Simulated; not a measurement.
**Defect states of C on the P site (charge -1) in GaP**

Wanted: localised states, quasiparticle levels and excitons of C on the P site (charge -1) in GaP.

Method: LDA, HSE06 and G0W0 in a supercell, plane waves, PAW.

Report form: the programs' logs are mostly left out.

### 1. Set-up

The cell holds 32 atoms: 16 Ga, 1 C and 15 P. Cell: a = 9.441 Å, b = 9.441 Å, c = 9.441 Å, α = 109.5°, β = 109.5°, γ = 109.5°. It derives from GaP. Nearest the centre at fractional (0.000, 0.250, 0.000): C17 at 0.00 Å, Ga5 at 2.03 Å, Ga2 at 2.03 Å, Ga1 at 2.03 Å, Ga16 at 2.03 Å, P18 at 3.79 Å, P21 at 3.79 Å, P23 at 3.79 Å. The cell carries charge −1.

The structure was relaxed with LDA (ions only). The runs that relaxed it are not among those shown.

### 2. The perfect supercell: LDA

This step: DFT, LDA, plane waves, PAW; PAW set soft_1.

The input, input.yaml:

```yaml
crystal:
  lattice:
    - [-5.4505, 5.4505, -5.4505]
    - [5.4505, 5.4505, 5.4505]
    - [5.4505, -5.4505, -5.4505]
  atoms:
    - { symbol: Ga, position: [0.0, 0.0, 0.0] }
    - { symbol: Ga, position: [0.25, 0.5, 0.25] }
    - { symbol: Ga, position: [0.5, 0.0, 0.5] }
    - { symbol: Ga, position: [0.75, 0.5, 0.75] }
    - { symbol: Ga, position: [0.75, 0.25, 0.0] }
    - { symbol: Ga, position: [0.0, 0.75, 0.25] }
    - { symbol: Ga, position: [0.25, 0.25, 0.5] }
    - { symbol: Ga, position: [0.5, 0.75, 0.75] }
[... 20 atom lines left out ...]
    - { symbol: P, position: [0.25, 0.0, 0.0] }
    - { symbol: P, position: [0.5, 0.5, 0.25] }
    - { symbol: P, position: [0.75, 0.0, 0.5] }
    - { symbol: P, position: [0.0, 0.5, 0.75] }
kpoints:
  mp_grid: { grid: [2, 2, 2] }
hamiltonian:
  xc: lda
  pseudopotentials: { kind: paw, paw: { folder: soft_1 }, xc_functional: pbe }
scf:
  occupations: { method: fixed }
  n_extra_bands: 11
output:
  eigenvalues: true
```

The run is started by

```sh
$ dft run input.yaml --threads 4 --pin off --max-ram 17510MiB --backend cpu --events-out ev --progress --plain --runs-dir out
```

The job ended after 5.6 s (4 threads of Arm Neoverse V1, shared host; peak memory 1.7 GiB; 22 s of CPU time).

Numbers from this step:

```
gap                  : 1.496 eV
valence top at       : k = Γ
conduction bottom at : k = Γ
least direct gap     : 1.496 eV
```

In a supercell the zone is folded, so edges from different points of the primitive zone can meet at one k.

### 3. The perfect supercell: G0W0

G0W0 replaces the xc potential by the self-energy, built once from these orbitals. Only a window of levels is corrected, while the sums run over the empty bands that the input names. This step takes PAW set soft_1 files.

This step: G0W0 on LDA, plane waves, PAW; PAW set soft_1.

Changes to input.yaml since step 2:

```diff
@@ -45,4 +45,6 @@
   occupations: { method: fixed }
-  n_extra_bands: 11
-output:
-  eigenvalues: true
+gw:
+  n_empty_bands: 770
+  ecut_chi: 90.0
+  qp_bands: [v5, c5]
+  screening: { model: contour_deformation }
```

Run time: 12 min. Hardware: 4 threads; peak memory 8.2 GiB; 48 min of CPU time.

This step gave:

```yaml
bands_summed: 914
rpa_eps_infinity_on_this_mesh_eigenvalues: 12.50, 12.50, 12.50
plane_waves_in_the_screening_matrix: 1253
g0w0_gap_on_the_mesh: 1.991 eV
k_of_the_valence_top: 0, 0, 0
k_of_the_conduction_bottom: 0, 0, 0
starting_gap_on_the_mesh: 1.496 eV
least_direct_g0w0_gap_on_the_computed_points: 1.991 eV
```

The gap on the mesh goes from 1.50 eV to 1.99 eV, a correction of +0.49 eV. Between the two edge states, bare exchange in place of the xc potential would open the gap by 5.58 eV, and correlation takes back 5.08 eV.

### 4. The perfect supercell: HSE06

HSE06 mixes in a quarter of exact exchange at short range. Exchange couples all pairs of k points, which makes a full band path dear, so levels are read on the mesh and at chosen points.

This step: DFT, HSE06, plane waves, PAW; PAW set soft_1.

Changes to input.yaml since step 3:

```diff
@@ -41,10 +41,8 @@
 hamiltonian:
-  xc: lda
-  pseudopotentials: { kind: paw, paw: { folder: soft_1 }, xc_functional: pbe }
+  xc: hse06
+  pseudopotentials: { kind: paw, paw: { folder: soft_1 } }
 scf:
   occupations: { method: fixed }
-gw:
-  n_empty_bands: 770
-  ecut_chi: 90.0
-  qp_bands: [v5, c5]
-  screening: { model: contour_deformation }
+  n_extra_bands: 7
+output:
+  eigenvalues: true
```

Elapsed: 2.8 min, on 4 threads; peak memory 6.2 GiB.

This step gave:

```yaml
gap: 2.289 eV
valence_top_at: k = Γ
conduction_bottom_at: k = Γ
least_direct_gap: 2.289 eV
```

The gap stands +0.79 eV against LDA.

### 5. Is the closed shell lowest? The triplet at this geometry

This step: DFT, LDA, plane waves, PAW; PAW set soft_1.

The input, input.yaml:

```yaml
crystal:
  lattice:
    - [-5.4505, 5.4505, -5.4505]
    - [5.4505, 5.4505, 5.4505]
    - [5.4505, -5.4505, -5.4505]
  atoms:
    - { symbol: Ga, position: [0.0, 0.0344801406, 0.0] }
    - { symbol: Ga, position: [0.2155198594, 0.4655198594, 0.2155198594] }
    - { symbol: Ga, position: [0.4984339876, -0.004512702, 0.4984339876] }
    - { symbol: Ga, position: [0.7529466896, 0.504512702, 0.7529466896] }
    - { symbol: Ga, position: [0.7844801406, 0.25, 0.0] }
    - { symbol: Ga, position: [0.0, 0.7515660124, 0.2470533104] }
    - { symbol: Ga, position: [0.2470533104, 0.25, 0.5015660124] }
    - { symbol: Ga, position: [0.4984339876, 0.7484339876, 0.745487298] }
[... 20 atom lines left out ...]
    - { symbol: P, position: [0.2452491616, 0.0035096185, 0.0] }
    - { symbol: P, position: [0.4917395431, 0.4964903815, 0.2464903815] }
    - { symbol: P, position: [0.7547508384, 0.0047508384, 0.5082604569] }
    - { symbol: P, position: [0.0, 0.4952491616, 0.7535096185] }
total_charge: -1
kpoints:
  mp_grid: { grid: [2, 2, 2] }
hamiltonian:
  xc: lda
  pseudopotentials: { kind: paw, paw: { folder: soft_1 }, xc_functional: pbe }
scf:
  occupations: { method: fermi_dirac, width: 0.01 }
  n_extra_bands: 14
output:
  eigenvalues: true
magnetization:
  spin_polarized: true
  initial_magnetization: 2.0
  spin_locking: { lock_magnetization: hard }
```

Elapsed: 17 s, on 4 threads; peak memory 2.1 GiB; 67 s of CPU time.

### 6. The defect cell: LDA

Changes to input.yaml since step 5:

```diff
@@ -45,9 +45,17 @@
 scf:
-  occupations: { method: fermi_dirac, width: 0.01 }
-  n_extra_bands: 14
+  occupations: { method: fixed }
+  n_extra_bands: 11
 output:
   eigenvalues: true
-magnetization:
-  spin_polarized: true
-  initial_magnetization: 2.0
-  spin_locking: { lock_magnetization: hard }
+  band_densities:
+    - { bands: [v5, v5] }
+    - { bands: [v4, v4] }
+    - { bands: [v3, v3] }
+    - { bands: [v2, v2] }
+    - { bands: [v1, v1] }
+    - { bands: [c1, c1] }
+    - { bands: [c2, c2] }
+    - { bands: [c3, c3] }
+    - { bands: [c4, c4] }
+    - { bands: [c5, c5] }
+  volumetric_format: npy
```

Elapsed: 31 s, on 4 threads; peak memory 2.1 GiB; 2 min of CPU time.

This step gave:

```
highest filled to lowest empty level : 1.268 eV
highest filled level at              : k = Γ
lowest empty level at                : k = (-0.500, -0.500, -0.500)
least direct gap                     : 1.308 eV
```

Levels on the run's own zero; densities are means over the k mesh. Frontier bands, by row:

```csv
band,lowest (eV),highest (eV),share of its density within 3 A of the centre,share of the cell's volume,participation ratio
v5,5.364,5.639,0.1098,0.1746,0.3922
v4,5.377,5.639,0.1925,0.1746,0.4483
v3,5.384,6.694,0.1617,0.1746,0.4437
v2,5.71,6.694,0.2023,0.1746,0.2988
v1,5.71,6.694,0.0697,0.1746,0.3569
c1,7.962,8.629,0.2611,0.1746,0.6689
c2,8.076,8.778,0.1084,0.1746,0.816
c3,8.076,9.105,0.2283,0.1746,0.5554
c4,8.195,9.121,0.2465,0.1746,0.5003
c5,8.373,9.166,0.1252,0.1746,0.5682
```

Band density in the ac plane at fractional y = 0.250, through the centre, with atoms of Ga and C and P within 0.45 Å of it.

Ten steps, logarithmic in the rise over the least value, from '0' (-0.02 × 1e-2 Å⁻³) to '9' (2.18 × 1e-2 Å⁻³), each cell a mean:
```
11111112222211122335852211
12233334454322234555543221
13455556776433344555543222
04567778987532334444322332
86688879987422223332223456
75789957986321111111234557
25799978865321221111235553
24789998764323332211235553
14578888754344443321234542
13456776654455554321234432
12344455444555554321223321
12222487124442554321122221
12233575234544554321233321
12345554445554444333455432
12345544334443444455777642
12333332233332456677898742
11222211223422457788998642
11111111234578668886787531
11122211245577468997887531
11222211245532468999986431
11222211244432457899876431
11222211234332345777765421
11111111222222234455553321
11111111111111111225870111
```
Columns run along a (9.4 Å), rows up along c (9.4 Å). Atoms in or near the plane, at fractional coordinates: Ga at (0.78, 0.00), Ga at (0.25, 0.50), Ga at (0.50, 0.25), Ga at (0.00, 0.78), C at (0.00, 0.00), P at (0.50, 0.50), P at (0.75, 0.25), P at (0.25, 0.75).

Band density in the ac plane at fractional y = 0.250, through the centre, with atoms of Ga and C and P within 0.45 Å of it.

Ten steps, logarithmic in the rise over the least value, from '0' (0.00 × 1e-2 Å⁻³) to '9' (2.26 × 1e-2 Å⁻³), each cell a mean:
```
97521111111101244546867789
87544444443201345555666678
77666666665312355566543467
66678888876312345554311466
86789988886312333332103567
85799957875211222211124668
45789878864111211000235654
45788888752123210001245654
45567777532455410001345555
33455664335676411112344544
22234455357886234322234433
00134587467873665321222211
01345575566637875311111100
02345454443268864212344321
12344332210467653235666531
01232100002455433567887641
01221100002444335788888641
01221000013568657886688641
01110000013467557887898641
01110011124444457899997631
13320112234543346789987541
56532122233432245678776654
88641111122210234565566777
98620000001000234446976789
```
Columns run along a (9.4 Å), rows up along c (9.4 Å). Atoms in or near the plane, at fractional coordinates: Ga at (0.78, 0.00), Ga at (0.25, 0.50), Ga at (0.50, 0.25), Ga at (0.00, 0.78), C at (0.00, 0.00), P at (0.50, 0.50), P at (0.75, 0.25), P at (0.25, 0.75).

The triplet lies +1.56 eV from this closed shell.

### 7. The defect cell: G0W0, 2×2×2 mesh, 770 empty bands, screening to 90 eV, PAW set soft_1 files

This step: G0W0 on LDA, plane waves, PAW; PAW set soft_1.

Changes to input.yaml since step 6:

```diff
@@ -46,16 +46,6 @@
   occupations: { method: fixed }
-  n_extra_bands: 11
-output:
-  eigenvalues: true
-  band_densities:
-    - { bands: [v5, v5] }
-    - { bands: [v4, v4] }
-    - { bands: [v3, v3] }
-    - { bands: [v2, v2] }
-    - { bands: [v1, v1] }
-    - { bands: [c1, c1] }
-    - { bands: [c2, c2] }
-    - { bands: [c3, c3] }
-    - { bands: [c4, c4] }
-    - { bands: [c5, c5] }
-  volumetric_format: npy
+gw:
+  n_empty_bands: 770
+  ecut_chi: 90.0
+  qp_bands: [v5, c5]
+  screening: { model: contour_deformation }
```

Wall time 12 min (4 threads); peak memory 7.2 GiB; 46 min of CPU time.

This step gave:

| Quantity | Value |
| --- | --- |
| bands summed | 914 |
| RPA ε∞ on this mesh (eigenvalues) | 13.66, 13.66, 13.66 |
| plane waves in the screening matrix | 1253 |
| q-points in the mesh | 8 |
| G0W0, highest filled to lowest empty level | 1.843 eV |
| k of the highest filled level | 0, 0, 0 |
| k of the lowest empty level | 0, 0, 0 |
| the same at the start | 1.268 eV |
| Z of the highest filled level | 0.7548 |
| Z of the lowest empty level | 0.7826 |
| least direct G0W0 gap on the computed points | 1.843 eV |

The gap on the mesh goes from 1.27 eV to 1.84 eV, a correction of +0.58 eV, though a band edge has moved to another state.

### 8. The defect cell: HSE06

This step: DFT, HSE06, plane waves, PAW; PAW set soft_1.

Changes to input.yaml since step 7:

```diff
@@ -42,10 +42,8 @@
 hamiltonian:
-  xc: lda
-  pseudopotentials: { kind: paw, paw: { folder: soft_1 }, xc_functional: pbe }
+  xc: hse06
+  pseudopotentials: { kind: paw, paw: { folder: soft_1 } }
 scf:
   occupations: { method: fixed }
-gw:
-  n_empty_bands: 770
-  ecut_chi: 90.0
-  qp_bands: [v5, c5]
-  screening: { model: contour_deformation }
+  n_extra_bands: 7
+output:
+  eigenvalues: true
```

Run time: 2.6 min. Hardware: 4 threads; peak memory 6.3 GiB.

This step gave:

```
highest filled to lowest empty level : 2.161 eV
highest filled level at              : k = Γ
lowest empty level at                : k = Γ
least direct gap                     : 2.161 eV
exact-exchange fraction              : 0.25
```

The gap stands +0.89 eV against LDA, and the conduction bottom moves to Γ.

### 9. Levels and corrections

Bands near the gap of the defect cell: share of density within 3 Å of the centre, width over the mesh, and mean G0W0 correction less that of v1. Within a degenerate set only the sum of the shares has meaning.

| band | share near centre | LDA width (eV) | mean correction (eV) | Z |
| --- | --- | --- | --- | --- |
| v5 | 0.11 | 0.28 | −0.04 | 0.75 |
| v4 | 0.19 | 0.26 | −0.03 | 0.75 |
| v3 | 0.16 | 1.31 | −0.004 | 0.75 |
| v2 | 0.20 | 0.98 | +0.01 | 0.75 |
| v1 | 0.07 | 0.98 | +0.00 | 0.75 |
| c1 | 0.26 | 0.67 | +0.75 | 0.77 |
| c2 | 0.11 | 0.70 | +0.63 | 0.78 |
| c3 | 0.23 | 1.03 | +0.69 | 0.77 |
| c4 | 0.25 | 0.93 | +0.75 | 0.77 |
| c5 | 0.13 | 0.79 | +0.70 | 0.77 |

```csv
level,"gap, perfect (eV)","highest filled to lowest empty, defect cell (eV)"
LDA,1.50,1.27
HSE06,2.29,2.16
G0W0,1.99,1.84
```

### 10. Summary of results

```
LDA, defect cell   : 1.27 eV
HSE06, defect cell : 2.16 eV
G0W0, defect cell  : 1.84 eV
G0W0, perfect cell : 1.99 eV
supercell          : 32 atoms, 2×2×2 mesh
known limits       : not at the basis limit; charged cell, levels uncorrected; no spin-orbit coupling
```

**Reading.** No band shown gathers strongly near the centre, so the defect puts no clear level into the gap. G0W0 opens the host gap by +0.49 eV and the separation of highest filled and lowest empty level in the defect cell by +0.58 eV. Levels are vertical, at one geometry; charge transition levels would need relaxation in each state. The cell is charged and its levels carry no finite-size correction. The many-body steps are scalar-relativistic: spin-orbit coupling is not in them.

[Paths, hosts, dates, memory and timing lines, banners, echoed tables and standing remarks are left out of the program output.]

[Logs are printed without paths, hosts, clocks, repeated set-up lines and the standing remarks that a program may print on its own settings, such as how far it seeks lower states.]

[Runs of the session that timed out or met a known fault of the program may be left out.]

[Cells called generated may have been cut or substituted from an entry of the Crystallography Open Database or the Materials Project.]

[Hosts, paths, dates, database ids (printed as entryN), source tags and the programs' standing remarks are cut or masked in the printed files.]
